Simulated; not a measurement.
Records of electronic-structure calculations.

```
! title: The energy per atom of Al3Ni2 (P-3m1)
! method: plane-wave PAW DFT, r2SCAN; relaxation of a reference phase for chemical potentials; PAW set soft_1
! program: unnamed code
! settings: cutoff 500 eV, 11×11×8 k-mesh, smearing width 0.05 eV, PAW set soft 1
! cost: 1 run, 21 s in all on 4 threads of Intel Xeon Platinum 8375C at 2.90GHz (Ice Lake), shared host (the runs of this entry)
! notes: This run has no spin polarisation, although Ni can carry a moment.
! formation energy from Al (fcc) and Ni (fcc): -0.638 eV/atom
! volume per atom, start and end: 13.49 and 13.52 Å³
! cell vectors at the end, lengths: 4.006, 4.006, 4.864 Å
CELL_PARAMETERS angstrom
4.00618 0.00000 0.00000
-2.00309 3.46945 0.00000
0.00000 0.00000 4.86368
ATOMIC_POSITIONS crystal
Al 0.00000 0.00000 0.00000
Al 0.33333 0.66667 0.64840
Al 0.66667 0.33333 0.35160
Ni 0.33333 0.66667 0.14617
Ni 0.66667 0.33333 0.85383
```

[Logs are printed without paths, hosts, clocks, repeated set-up lines and the standing remarks that a program may print on its own settings, such as how far it seeks lower states.]

[Hosts, paths, dates, database ids (printed as entryN), source tags and the programs' standing remarks are cut or masked in the printed files.]
